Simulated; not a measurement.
**N_i (4-fold void) (−2) in a 54-atom cell of GaN (F-43m)**

One charge state (−2) of a self-interstitial in GaN (F-43m), run in a cell of 54 host atoms with 1 N put in.

Main program and level: unnamed code; plane-wave PAW DFT, r2SCAN and HSE06; relaxation and single points of a defect supercell at fixed charge in a uniform background.

## 1. The structure

The cell holds 55 atoms: 27 Ga and 28 N. Cell: a = 9.542 Å, b = 9.542 Å, c = 9.542 Å, α = 60.0°, β = 60.0°, γ = 60.0°. It derives from GaN (space group F-43m). Nearest the centre at fractional (0.167, 0.833, 0.833): N55 at 0.00 Å, N14 at 1.95 Å, N6 at 1.95 Å, N36 at 1.95 Å, N18 at 1.95 Å, Ga35 at 2.25 Å, Ga23 at 2.25 Å, Ga13 at 2.25 Å. The cell carries charge −2.

As a file:

```xyz
55
Lattice="0.0000 6.7473 6.7473 6.7473 0.0000 6.7473 6.7473 6.7473 0.0000" Properties=species:S:1:pos:R:3 pbc="T T T"
Ga    0.0000    0.0000    0.0000
N     1.1245    1.1245    1.1245
Ga    2.2491    2.2491    0.0000
N     3.3736    3.3736    1.1245
Ga    4.4982    4.4982    0.0000
N     5.6227    5.6227    1.1245
Ga    2.2491    0.0000    2.2491
N     3.3736    1.1245    3.3736
Ga    4.4981    2.2491    2.2491
N     5.6228    3.3736    3.3736
Ga    6.7473    4.4982    2.2491
N     7.8719    5.6227    3.3736
Ga    4.4982    0.0000    4.4982
N     5.6227    1.1245    5.6227
Ga    6.7473    2.2491    4.4982
N     7.8719    3.3736    5.6227
Ga    8.9964    4.4982    4.4982
N    10.1209    5.6227    5.6227
Ga    0.0000    2.2491    2.2491
N     1.1245    3.3736    3.3736
Ga    2.2491    4.4981    2.2491
N     3.3736    5.6228    3.3736
Ga    4.4982    6.7473    2.2491
N     5.6227    7.8719    3.3736
Ga    2.2491    2.2491    4.4981
N     3.3736    3.3736    5.6228
Ga    4.4981    4.4981    4.4981
N     5.6228    5.6228    5.6228
Ga    6.7473    6.7473    4.4981
N     7.8719    7.8719    5.6228
Ga    4.4982    2.2491    6.7473
N     5.6227    3.3736    7.8719
Ga    6.7473    4.4981    6.7473
N     7.8719    5.6228    7.8719
Ga    8.9964    6.7473    6.7473
N    10.1209    7.8719    7.8719
Ga    0.0000    4.4982    4.4982
N     1.1245    5.6227    5.6227
Ga    2.2491    6.7473    4.4982
N     3.3736    7.8719    5.6227
Ga    4.4982    8.9964    4.4982
N     5.6227   10.1209    5.6227
Ga    2.2491    4.4982    6.7473
N     3.3736    5.6227    7.8719
Ga    4.4981    6.7473    6.7473
N     5.6228    7.8719    7.8719
Ga    6.7473    8.9964    6.7473
N     7.8719   10.1209    7.8719
Ga    4.4982    4.4982    8.9964
N     5.6227    5.6227   10.1209
Ga    6.7473    6.7473    8.9964
N     7.8719    7.8719   10.1209
Ga    8.9964    8.9964    8.9964
N    10.1209   10.1209   10.1209
N    11.2454    6.7473    6.7473
```

The host's dielectric constants go in as inputs: 6.00 for the electrons alone, 10.56 with the ions, computed on the host (DFPT, PBEsol).

The cell's shortest repeat is 9.5 Å.

Spin is on, and the cell's moment is fixed at 1 μB.

## 2. Relaxing the atoms, r2SCAN

Each atom starts 0.05 Å or so off its site in a random direction: a symmetric start keeps its symmetry, and would miss off-centre moves and Jahn–Teller distortions. Forces are taken on a 2×2×2 shifted mesh. The cell holds 2 electrons more than the neutral one, with a uniform background that keeps it neutral on the whole. The electron count is odd, so at least one spin is unpaired; this run locks the moment at 1 μB.

qm2_M1.relax/input.yaml

```yaml
crystal:
  lattice:
    - [0.0, 2.24909695, 2.24909695]
    - [2.24909695, 0.0, 2.24909695]
    - [2.24909695, 2.24909695, 0.0]
  atoms:
    - { symbol: Ga, position: [0.0, 0.0, 0.0] }
    - { symbol: "N", position: [0.25, 0.25, 0.25] }
  supercell: [3, 3, 3]
  defects:
    - { interstitial: { symbol: "N", position: [0.166667, 0.833333, 0.833333] } }
total_charge: -2
basis:
  ecutwfc: 500
  xc_grid: 2
hamiltonian:
  xc: r2scan
  pseudopotentials: { kind: paw, paw: { folder: soft_1 } }
kpoints:
  mp_grid: { grid: [2, 2, 2], shift: [0.5, 0.5, 0.5] }
magnetization:
  spin_polarized: true
  initial_magnetization: 1
  spin_locking: { lock_magnetization: hard }
scf:
  occupations: { method: fixed }
  max_iter: 60
output:
  forces: true
  charged_corrections:
    epsilon: 6.0
    static_epsilon: 10.56
    defect_position: [0.166667, 0.833333, 0.833333]
relax:
  f_tol: 0.02
  max_steps: 60
  random_displacement: { amplitude: 0.05, seed: 8178 }
checkpoint:
  write: "../qm2_M1.relax.run"
  compress: false
  write_wavefunctions: true
  write_every: 100000
```

The run is started by

```
$ dft run input.yaml --threads 32 --pin off --max-ram 84787MiB --backend cuda --events-out ev --progress --plain --runs-dir out --max-vram 78GiB
```

Numbers of over 12 decimals in the logs are rounded to 6 here.

The program printed:

```text
[... repeated set-up lines and file paths are left out, and long positions are rounded to six places ...]
Warning: This run holds its total moment fixed (magnetization.spin_locking.lock_magnetization: hard) and mixes its density by anderson or broyden (scf.mixing.algorithm, typed or taken by auto). [...]
Engine: dft, aarch64-unknown-linux-gnu
Pseudopotentials: kind: paw
Pseudopotential: Ga, paw, valence charge 13, recommended cutoff 500 eV (meta_gga), soft_1/Ga.paw
Pseudopotential: N, paw, valence charge 5, recommended cutoff 500 eV (meta_gga), soft_1/N.paw
Functional definition: r2SCAN
  parameter k0 = 0.174
  parameter k1 = 0.065
  parameter a1 = 4.9479
  exchange = r2scan_x(k0 = k0, k1 = k1, a1 = a1)
  correlation = r2scan_c
[...]
Crystal: 55 atoms, lattice volume = 614.353 Å³
Basis set: ecut = 500 eV, 15593 PW (Γ), exchange–correlation on 144×144×144 points (8 copies of the dense FFT grid, shifted against one another)
Bands: 302, of which v1, the nominal top of the filled ones, is band 247 counted from 1 (246 counted from 0)
Symmetry: 1 space group operations
k-points: 4 of 8 (time reversal used)
Non-local potential: Ga, projectors of the file, l = 0: 2, l = 1: 2, l = 2: 3, l = 3: 1
Non-local potential: N, projectors of the file, l = 0: 2, l = 1: 2, l = 2: 1
PAW form: soft (Blöchl's): semilocal exchange-correlation on the pseudo side does not see the compensation charge
PAW frozen core: Ga, regenerated for the run's functional (the file was generated under x = pbe(κ = 0.804, μ = 0.219515), c = pbe(β = 0.066725))
PAW frozen core: N, regenerated for the run's functional (the file was generated under x = pbe(κ = 0.804, μ = 0.219515), c = pbe(β = 0.066725))
PAW one-centre angular grid: Ga, 590 points (default); XC on 160 Gauss nodes
PAW one-centre angular grid: N, 302 points (default); XC on 160 Gauss nodes
Initial density: superposition of atomic densities (chi_scale 0.1, normalization cell, long waves kept (reshape's long-wave potential 0.22 eV rms))
Starting moments: Σ|m| = 1 μB on 55 of 55 sites
Initial wavefunctions: pseudopotential atomic-orbital guess
[...]
Functional: x = r2scan, c = r2scan; τ floored in thin density (d = 2e-4 eV/Å³)
SCF iter   1: F=—  HF=-113118.411432 eV  |Δ(HF+E_count)|=         —  Δρ=5.39e-2 (↑5.21e-2 ↓5.39e-2)  dr2=6.25e1  dr2_τ=2.00e0  dr2_m=4.65e-2  M=1.000 μB ∫|m|=1.017 μB  Hψ=6384
preconditioner: auto → Resta (q_TF=auto, 2.630 Å⁻¹)  ε∞=4.6  [insulator: Δε(μ)=0.098 eV  Ē_g=17.456 eV  n_scr=168 (ndim 8)  ℏωp=33.3 eV  f_vac=0.000  ε∞_Penn≈4.6]
spin=Collinear: Resta preconditioning applied to the charge; magnetization (m = ρ↑ − ρ↓) channel mixes plain (no charge-response kernel on spin).
SCF iter   2: F=—  HF=-113109.881134 eV  |Δ(HF+E_count)|=    8.53e0  Δρ=3.51e-2 (↑3.51e-2 ↓3.35e-2)  dr2=2.23e1  dr2_τ=1.39e-1  dr2_m=1.24e-1  M=1.000 μB ∫|m|=1.113 μB  Hψ=4114  κ⁻¹=1.0e0(r=1)
[...]
SCF iter  18: F=-113109.261782 eV  HF=-113109.261781 eV  |Δ(HF+E_count)|=   7.17e-6  Δρ=6.84e-6 (↑5.40e-6 ↓6.84e-6)  dr2=3.25e-7  dr2_τ=4.79e-9  dr2_m=1.02e-7  M=1.000 μB ∫|m|=1.824 μB  Hψ=6452
SCF 1 converged in 18 iterations: F = -113109.261782 eV  dr2 = 3.25e-7
  greatest PAW one-centre occupation: 0.995 electrons in one spin orbital (limit 2), on the Ga atom at site 30 (counted from 0), in its partial waves of l = 2
relax step   1: F+E_penalty+E_count = -113109.26178175 eV  Δ(F+E_penalty+E_count) = +0.000e0 eV  max|allowed force component| = 3.917e0 eV/Å  Δτ_max = 0.0000 Å  (18 SCF iters, dr2 threshold 1.00e-5 eV, accepted)
[... the SCF cycles and remarks between the steps are left out from here to the last step ...]
relax step   2: F+E_penalty+E_count = -113112.99751704 eV  Δ(F+E_penalty+E_count) = -3.736e0 eV  max|allowed force component| = 2.622e0 eV/Å  Δτ_max = 0.1696 Å  (9 SCF iters, dr2 threshold 1.00e-4 eV, accepted)
relax step   5: F+E_penalty+E_count = -113115.06410438 eV  Δ(F+E_penalty+E_count) = -1.477e-1 eV  max|allowed force component| = 1.278e0 eV/Å  Δτ_max = 0.2000 Å  (8 SCF iters, dr2 threshold 1.00e-4 eV, accepted)
relax step   8: F+E_penalty+E_count = -113115.82511567 eV  Δ(F+E_penalty+E_count) = -1.806e-1 eV  max|allowed force component| = 4.264e-1 eV/Å  Δτ_max = 0.1963 Å  (8 SCF iters, dr2 threshold 8.47e-5 eV, accepted)
relax step  11: F+E_penalty+E_count = -113116.17526793 eV  Δ(F+E_penalty+E_count) = -2.942e-1 eV  max|allowed force component| = 2.231e0 eV/Å  Δτ_max = 0.1949 Å  (9 SCF iters, dr2 threshold 2.83e-5 eV, accepted)
relax step  14: F+E_penalty+E_count = -113116.87461390 eV  Δ(F+E_penalty+E_count) = -3.542e-1 eV  max|allowed force component| = 1.152e0 eV/Å  Δτ_max = 0.1407 Å  (8 SCF iters, dr2 threshold 1.00e-4 eV, accepted)
[...]
SCF 16 converged in 6 iterations: F = -113116.977401 eV  dr2 = 7.29e-6
[...]
relax step  17: F+E_penalty+E_count = -113116.97705155 eV  Δ(F+E_penalty+E_count) = +3.496e-4 eV  max|allowed force component| = 8.334e-2 eV/Å  Δτ_max = 0.0127 Å  (9 SCF iters, rejected (line search))
[...]
SCF iter   2: F=-113116.978429 eV  HF=-113116.978429 eV  |Δ(HF+E_count)|=   5.10e-8  Δρ=1.33e-6 (↑1.31e-6 ↓1.33e-6)  dr2=1.91e-8  dr2_τ=1.80e-10  dr2_m=1.52e-12  M=1.000 μB ∫|m|=1.082 μB  Hψ=4422
SCF 19 converged in 2 iterations: F = -113116.978429 eV  dr2 = 1.91e-8
[...]
NSCF: frozen V_eff on 4 k-points
the band table was solved once a step of the walk had ended and its energy, with any forces and stress, was formed, with the checks that follow a solve (7755 applications of the Hamiltonian). They found nothing against the state; [...]
SCF converged after 2 iterations
Stability not checked: this state was not tested for a lower state beside it, because the mixer in use, unlike msr1, does not test its closes by its own steps (another_mixer; see scf.mixing.algorithm and scf.lower_state_search)
Magnetization: 1.0000 μB (247.0000 up, 246.0000 down)
Absolute magnetization: 1.0428 μB (∫|ρ↑−ρ↓|, with the PAW one-centre terms)
Spin contamination: 0.0004 ħ² per cell (⟨S²⟩ above its minimum at these occupations)
Per-site moments (μB) at R_I (Å): [(0.00221702, 0.799699), (0.021574, 0.804405), (0.00318856, 0.802345), [... 6 left out ...]
Free energy (F): -113116.978429 eV
Harris-Foulkes:  -113116.978429 eV  (|F-HF|=5.44e-8)
Internal energy: -113116.978429 eV  (E = F + TS)
E sigma→0 (E₀):  -113116.978429 eV
Fermi energy:    12.890129 (↑ 13.347849, ↓ 11.145385) eV
--- Per-component energies (eV) ---
  E_band       = -321.447424
  E_kinetic    = 6674.858765
  E_local      = -38198.357934  (includes V_loc(G=0)·N_el)
  E_nonlocal   = -1391.574164
  E_hartree    = 24254.771448
  E_xc         = -3215.012024
  E_vxc        = -3904.540445  (∫ρ·V_xc dr)
  E_paw        = -57947.816741  (= ΣΔE_a)
  E_vpaw       = -12224.934802  (= ΣTr[D̂ρ^β])
  E_aug_tail   = 0.000581  (compensation charges beyond the density's cutoff)
  E_vtau       = 213.557824  (kinetic-family band-sum trace: ∫τ·v_τ [+ j·A + Jᵃ·Aᵃ] dr)
  E_ewald      = -43275.387781
  E_core_change = -18.460579  (= ΣΔE_core)
  E_smearing   = -0.000000  (= −TS)
  E_closure    = 0.000000  (closes the sum)
  E_deformation_potential = -36.530627  (in the stress; not in F)
  Σ components = -113116.978429   (vs F -113116.978429, Δ=0.00e0)
--- Forces (eV/Å), atoms counted from 1 ---
  atom   1  Ga     0.00079972    -0.00121178    -0.00067581
  atom   2  N     -0.00037860     0.00035625     0.00018448
  [... 2 atoms left out ...]
  atom   5  Ga     0.00083783    -0.00132150     0.00050823
  atom   6  N     -0.00016677     0.00088167     0.00067002
  [... 49 more lines of this table ...]
  max |Σ_I F_I| component: 1.07e-3 eV/Å
--- Charged-cell corrections in eV (Makov–Payne, q = -2.000 e, ε = 10.560) ---
  F (periodic)     = -113116.978429  (uncorrected; the corrections below are reported, never added to it)
  E_corr1          = +0.926584  (monopole, q²α_M/2εL)
  F Makov-Payne    = -113116.051845  (F + E_corr1; no measured alignment; for a localised charge, not one spread in a band: unchecked)
  no potential alignment in this run, which stands beside a crystal: run the host's input off dft write-host-input, and read the two finished runs by dft place-levels (neither reads a slab, a wire or a sheet, whose cell leaves a vacuum)
--- Band table (eV; the first three rows and the last of 8) ---
  k-point 0 ↑: bands = ["-8.6235", "-7.1701", "-6.7341", "-6.5486", "-6.5398", "-6.5174", "-6.4274", "-6.4190", "-6.4084", "-6.3943", [... rest cut ...]
  k-point 1 ↑: bands = ["-8.6197", "-7.0142", "-6.8449", "-6.7127", "-6.6148", "-6.5545", "-6.4287", "-6.3811", "-6.3599", "-6.3327", [... rest cut ...]
--- Relaxed structure (18 steps of the walk, 17 accepted, 0 SCFs on fresh bases) ---
  F+E_penalty+E_count = -113116.97842875 eV   max|allowed force component| = 2.770e-3 eV/Å
  atoms:
    - { symbol: Ga, position: [0.001129, 0.002553, 0.002133] }
    - { symbol: N, position: [0.084248, 0.086317, 0.085893] }
    [... 2 atoms left out ...]
    - { symbol: Ga, position: [5.5834919477791047e-5, 0.001510, 0.670742] }
    - { symbol: N, position: [0.082067, 0.091053, 0.753375] }
  [... 49 more lines of this table ...]
```

Elapsed: 34 s, on 1 × NVIDIA GB200 with 32 threads of Arm Neoverse V2, shared host; peak memory 3.5 GiB.

Step by step:

```
step  energy less that of the first step (eV)  largest force component (eV/Å)
   1                                   0.0000                          3.9171
   2                                  -3.7357                          2.6224
   3                                  -5.3768                          1.8468
   4                                  -5.6546                          1.7295
   5                                  -5.8023                          1.2775
   6                                  -6.1285                          0.5980
   7                                  -6.3828                          0.6219
   8                                  -6.5633                          0.4264
   9                                  -6.6095                          0.2212
  10                                  -6.6193                          0.3241
  11                                  -6.9135                          2.2312
  12                                  -6.9626                          1.6872
  13                                  -7.2587                          1.7774
  14                                  -7.6128                          1.1517
  15                                  -7.7060                          0.3555
  16                                  -7.7156                          0.0613
  17                                  -7.7153                          0.0833
  18                                  -7.7166                          0.0028
```

Relaxation step 17 was tried and not accepted.

The atoms that moved most (Å, from the sites as typed, ahead of the random displacement, the mean shift of all atoms taken out):

```csv
atom,dx,dy,dz,length
N55,-0.887,-0.570,-0.570,1.199
N18,0.238,-0.511,-0.511,0.761
Ga35,-0.110,0.162,0.162,0.255
Ga17,-0.108,-0.121,-0.121,0.202
N36,0.014,0.095,0.095,0.136
N14,0.077,0.043,0.017,0.090
N6,0.077,0.016,0.043,0.090
N42,0.077,-0.002,0.023,0.081
```

The largest force component ends at 0.0028 eV/Å, within the tolerance of 0.02 eV/Å. The energy fell by 7.72 eV, counted from the randomly displaced start.

Neighbours of N55 at the end:

| atom | distance (Å) |
| --- | --- |
| N18 | 1.507 |
| Ga35 | 1.800 |
| Ga5 | 1.978 |
| Ga13 | 1.978 |
| N36 | 2.541 |
| N6 | 2.770 |
| N14 | 2.770 |
| Ga17 | 2.939 |

Among the atoms that came to bonding distance: N18–N55 1.51 Å (from 1.95).

(Continued in part 2 of 2.)

[Logs are printed without paths, hosts, clocks, repeated set-up lines and the standing remarks that a program may print on its own settings, such as how far it seeks lower states.]

[Hosts, paths, dates, database ids (printed as entryN), source tags and the programs' standing remarks are cut or masked in the printed files.]

[A defect's name tells the site on which it was built; relaxed atoms can leave that site.]

[For some hosts the program warned that the k-mesh of the response run may be too coarse for force constants and the static dielectric constant; such warnings are not shown here.]
